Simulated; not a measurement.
# Charge state 0 of N_i (6-fold void) in GaN (P6_3mc), part 2 of 2

One charge state (0) of a self-interstitial in GaN (P6_3mc), run in a cell of 72 host atoms with 1 N put in.

Plane-wave PAW DFT, r2SCAN; relaxation and single points of a defect supercell.

So far. Step 2 (Relaxation, r2SCAN): Among the atoms that came to bonding distance: N43–N73 1.36 Å (from 1.87).

**3. Levels and charges at this geometry**

Level of this step: plane-wave PAW DFT, r2SCAN; single point of a neutral defect supercell on the structure relaxed with r2SCAN; PAW set soft_1.

The relaxed structure is kept and the sampling changed to a 2×2×2 shifted mesh. This run also reports how far each state near the gap is spread, and the spin density at the nuclei.

The sampling is now a 2×2×2 shifted mesh.

q0_M1.point/input.yaml reads:

```yaml
crystal:
  checkpoint: "../q0_M1.relax.run"
  host: checkpoint
basis:
  ecutwfc: 500
  xc_grid: 2
hamiltonian:
  xc: r2scan
  pseudopotentials: { kind: paw, paw: { folder: soft_1 } }
kpoints:
  mp_grid: { grid: [2, 2, 2], shift: [0.5, 0.5, 0.5] }
magnetization:
  spin_polarized: true
  initial_magnetization: 1
  spin_locking: { lock_magnetization: hard }
scf:
  occupations: { method: fermi_dirac, width: 0.01 }
  max_iter: 60
output:
  forces: true
  eigenvalues: true
  charged_corrections:
    epsilon: [5.83, 5.83, 6.02]
    static_epsilon: [10.1, 10.1, 11.19]
    defect_position: [0.72109, 0.775513, 0.34375]
  eigenstates: { localisation: true }
  populations: true
  efg: {}
checkpoint:
  read: "../q0_M1.relax.run"
  write: "../q0_M1.point.run"
  compress: false
  write_wavefunctions: false
  write_every: 100000
```

Run with:

```sh
$ dft run input.yaml --threads 6 --pin off --max-ram 37683MiB --backend cuda --events-out ev --progress --plain --runs-dir out
```

Numbers of over 12 decimals in the logs are rounded to 6 here.

The program printed:

```text
[...]
crystal.checkpoint: the structure is that of <dir>, a `relax` run, at its step 27: its result, under r2scan at a charge of 0 e; 73 atoms read, 0 with a starting moment; crystal.structure_sha256 for this input is
[...]
concurrent solve slots: 4 of 6 are kept, ahead of what memory takes: no pass of the eigensolver takes more rounds on 4
[...]
GPU FFT provider: cuFFT
GPU libraries: cuBLAS 13.8.2, cuFFT 12.4.0, cuSOLVER 12.3.4
Crystal: 73 atoms, lattice volume = 818.845 Å³
Basis set: ecut = 500 eV, 20899 PW (Γ), exchange–correlation on 144×144×160 points (8 copies of the dense FFT grid, shifted against one another)
Bands: 400, of which v1, the nominal top of the filled ones, is band 327 counted from 1 (326 counted from 0)
Symmetry: 1 space group operations
[...]
k-points: 4 of 8 (time reversal used)
[...]
Stability of the state it starts from, as read at its close in the collinear treatment: not read, because the mixer in use, unlike msr1, does not test its closes by its own steps (another_mixer); its run was given moments
Starting moments: Σ|m| = 1 μB on 73 of 73 sites; this step starts from the density that it was given
[...]
GPU buffer pool allocated for 414720 grid points (all kernels)
[...]
SCF iter  11: F=-150730.054981 eV  HF=-150730.054981 eV  |F-HF|=3.43e-9  |Δ(HF+E_count)|=   1.23e-8  Δρ=1.24e-6 (↑1.03e-6 ↓1.24e-6)  dr2=2.17e-8  dr2_τ=2.78e-10  dr2_m=6.03e-10  M=1.000 μB ∫|m|=1.139 μB  ethr=1.53e-11  ⟨swp⟩=3.1  Hψ=8457  notcnv=0
SCF 1 converged in 11 iterations: F = -150730.054981 eV  dr2 = 2.17e-8
[...]
this state was not tested for a lower state beside it, because the mixer in use, unlike msr1, does not test its closes by its own steps (another_mixer; see scf.mixing.algorithm and scf.lower_state_search)
SCF converged after 11 iterations
Magnetization: 1.0000 μB (327.0000 up, 326.0000 down)
Absolute magnetization: 1.1423 μB (∫|ρ↑−ρ↓|, with the PAW one-centre terms)
[...]
Per-site moments (μB) at R_I (Å): [(1.6432760461390634e-5, 0.801055), (0.0014705, 0.790428), (3.2602993913156974e-5, 0.801744), [... 70 left out ...]
Free energy (F): -150730.054981 eV
[...]
Internal energy: -150730.054981 eV  (E = F + TS)
E sigma→0 (E₀):  -150730.054981 eV
Fermi energy:    11.290054 (↑ 11.782574, ↓ 11.290054) eV
[...]
--- Forces (eV/Å), atoms counted from 1 ---
  atom   1  Ga    -0.01715119     0.01200176     0.00665068
  atom   2  Ga    -0.04625221     0.02430155    -0.03287594
  [... 30 atoms left out ...]
  atom  33  Ga    -0.00860361    -0.00778992     0.00270140
  [... 1 atom left out ...]
  atom  35  N      0.01204229     0.01739020    -0.00439957
  [... 5 atoms left out ...]
  atom  41  Ga     0.00065645    -0.09975875    -0.08136165
  [... 1 atom left out ...]
  atom  43  N      0.22827190    -0.13286896    -0.05650112
  [... 14 atoms left out ...]
  atom  58  Ga     0.02594817    -0.02717928     0.00435118
  [... 6 atoms left out ...]
  atom  65  Ga     0.00661564     0.00468174    -0.01017216
  atom  66  Ga     0.00513470     0.13255540     0.01969401
  atom  67  N     -0.03035278    -0.04618845    -0.02336404
  atom  68  N     -0.02364579     0.00199586    -0.01374414
  [... 4 atoms left out ...]
  atom  73  N     -0.10831445     0.05088204     0.19215089
  max |Σ_I F_I| component: 2.09e-3 eV/Å
--- PAW observables at the nuclei: V_zz in 10²¹ V/m², potentials from the cell's mean, atoms counted from 1 ---
  [... 64 lines on atoms farther from the defect left out ...]
  atom  33  Ga V_zz =    +1.158657   η = 0.3490   by run symmetry: allowed
            electrostatic potential = -4135.291817 V   contact ρ = 191344.635267 e/Å³   contact ρ_s (e/Å³): all electrons -0.010698, valence -0.010357
  [... 2 lines on atoms farther from the defect left out ...]
  atom  35  N  V_zz =    +0.657718   η = 0.2309   by run symmetry: allowed
[...]
atom  41  Ga V_zz =    +3.254012   η = 0.9493   by run symmetry: allowed
[...]
atom  43  N  V_zz =   -10.527393   η = 0.3794   by run symmetry: allowed
[...]
atom  58  Ga V_zz =    +0.823578   η = 0.5982   by run symmetry: allowed
[...]
atom  65  Ga V_zz =    +1.728389   η = 0.2267   by run symmetry: allowed
[...]
atom  66  Ga V_zz =    +7.125550   η = 0.1907   by run symmetry: allowed
[...]
atom  67  N  V_zz =    -2.035693   η = 0.2544   by run symmetry: allowed
[...]
atom  68  N  V_zz =    -1.877429   η = 0.5367   by run symmetry: allowed
[...]
atom  73  N  V_zz =    -6.413124   η = 0.4221   by run symmetry: allowed
[...]
--- Band table (eV; the first three rows and the last of 8) ---
[...]
[... further k-points left out ...]
--- Löwdin populations: 73 sites ---
  site symbol       q [e]    m [muB]
     0     Ga     12.1496     0.0000
     1     Ga     12.1581     0.0029
  [... 30 atoms left out ...]
    32     Ga     12.1433    -0.0001
  [... 1 atom left out ...]
    34      N      5.8122    -0.0027
  [... 5 atoms left out ...]
    40     Ga     12.1583    -0.0084
  [... 1 atom left out ...]
    42      N      5.5258     0.2170
  [... 14 atoms left out ...]
    57     Ga     12.1406     0.0000
  [... 6 atoms left out ...]
    64     Ga     12.1386     0.0002
    65     Ga     12.1283    -0.0148
    66      N      5.8238     0.0055
    67      N      5.8252     0.0006
  [... 4 atoms left out ...]
    72      N      5.3530     0.6361
  spilling = 0.001797 (of n_electrons = 653.000000)
```

Elapsed: 23 s, on 1 × NVIDIA H100 80GB HBM3 with 6 threads of AMD EPYC 7R13 (Zen 3), shared host; peak memory 2.8 GiB; 96 s of CPU time.

Under r2SCAN at a 2×2×2 shifted mesh the largest force component on this structure is 0.23 eV/Å, so it isn't at rest in these settings.

From eigenstates.tsv, first k-point; energies on the run's zero. The participation number counts the atoms that a state is spread over, of 73; bands count from 0.

```tsv
spin	band	energy (eV)	occupation	participation	largest share on	share
down	320	8.907	1.00	42.1	N52	0.04
down	321	8.966	1.00	43.9	N23	0.04
down	322	8.980	1.00	44.1	N47	0.04
down	323	9.195	1.00	46.9	N4	0.03
down	324	9.231	1.00	46.1	N47	0.03
down	325	10.937	1.00	4.4	N43	0.42
down	326	11.804	0.00	3.7	N73	0.47
down	327	13.443	0.00	68.9	N3	0.02
down	328	14.195	0.00	61.1	N35	0.03
down	329	14.214	0.00	60.6	N47	0.03
down	330	14.454	0.00	64.7	Ga42	0.04
up	321	8.958	1.00	45.5	N23	0.04
up	322	8.964	1.00	44.8	N47	0.04
up	323	9.184	1.00	47.1	N4	0.03
up	324	9.220	1.00	45.4	N63	0.03
up	325	10.101	1.00	5.1	N73	0.37
up	326	10.741	1.00	4.2	N43	0.44
up	327	13.432	0.00	68.9	N3	0.02
up	328	14.184	0.00	59.8	N35	0.03
up	329	14.198	0.00	60.0	N47	0.03
up	330	14.441	0.00	64.1	Ga42	0.04
up	331	14.535	0.00	64.8	N60	0.02
```

Under r2SCAN at the first k-point of a 2×2×2 shifted mesh, the highest filled state is spin down, spread over 4 of 73 atoms, and the lowest empty one, 0.87 eV above it, is spin down, spread over 4 of 73 atoms.

Valence electrons by atom (Löwdin), nearest atoms first, with the excess over far atoms of the same element, which can also hold differences between inequivalent host sites (the log counts sites from 0):

```tsv
atom	distance from the centre (Å)	electrons	excess
N73	1.27	5.353	-0.469
Ga65	1.92	12.139	-0.008
Ga66	1.93	12.128	-0.018
N67	1.95	5.824	0.002
Ga41	1.97	12.158	0.012
N68	2.00	5.825	0.003
N43	2.50	5.526	-0.296
Ga33	2.89	12.143	-0.003
```

The largest moments in the atoms' spheres: N73 0.30, N43 0.11, N48 0.02, N51 0.02, N40 0.02, N11 0.02 μB.

Contact couplings A = (2/3) μ0 ge μB gN μN ρs / (2S h), for each element's most abundant magnetic isotope:

```tsv
atom	isotope	distance from the centre (Å)	contact spin density (e/Å³)	A (MHz)
Ga34	69Ga	3.12	1.38	219.4
Ga42	69Ga	3.93	1.02	162.5
Ga41	69Ga	1.97	-0.504	-80.3
Ga66	69Ga	1.93	-0.431	-68.7
N73	14N	1.27	0.737	35.3
Ga2	69Ga	4.35	0.122	19.5
Ga45	69Ga	4.33	-0.0941	-15.0
N43	14N	2.50	0.206	9.9
Ga26	69Ga	4.84	-0.0490	-7.8
N51	14N	2.98	0.152	7.3
```

From the caveats of place-levels on the r2SCAN run of this state at a 2×2×2 shifted mesh, each cut to its opening words:

- charge 0 (1 μB): flagged: stability check not made

**4. Summary of results**

| Item | Value |
| --- | --- |
| charge | 0 |
| total moment | 1.00 μB, locked in the input |
| energy gained in the first finished relaxation of this state as set up | 6.27 eV, from the start as set up |
| largest displacement from the places given at the start | 1.27 Å |
| neighbours of N73 | N 1.36, Ga 1.87, Ga 1.87, Ga 2.59, Ga 2.66, N 2.72 Å |
| highest filled state at the first k-point | spin down, spread over 4 of 73 atoms |
| lowest empty state at the first k-point | 0.87 eV above it, spin down, spread over 4 of 73 atoms |

In words: At charge 0 the cell relaxes by 6.27 eV from its start (a figure that depends in part on that start) in its first finished relaxation; after the last one (r2SCAN) atoms stand up to 1.27 Å from the places given at the start; at the first k-point the highest filled state is spread over 4 of 73 atoms and the lowest empty one lies 0.87 eV above it. place-levels (r2SCAN) holds charge 0 at 1 μB, and puts (+1/0) at 1.50 eV and (0/−1) at 2.10 eV above the valence top, with a gap of 2.35 eV. The energy fell by 6.275 eV from the randomly displaced start; against the sites as typed, N73 ends farthest off, by 1.27 Å, once the mean shift is taken out. N73 ends 1.27 Å from where it was put, so the defect's name tells the start alone. Limits: r2SCAN makes the gap too small and tends to spread out bound carriers; force components of up to 0.23 eV/Å remain in a run at the final settings.

[Logs are printed without paths, hosts, clocks, repeated set-up lines and the standing remarks that a program may print on its own settings, such as how far it seeks lower states.]

[Hosts, paths, dates, database ids (printed as entryN), source tags and the programs' standing remarks are cut or masked in the printed files.]

[A defect's name tells the site on which it was built; relaxed atoms can leave that site.]

[For some hosts the program warned that the k-mesh of the response run may be too coarse for force constants and the static dielectric constant; such warnings are not shown here.]
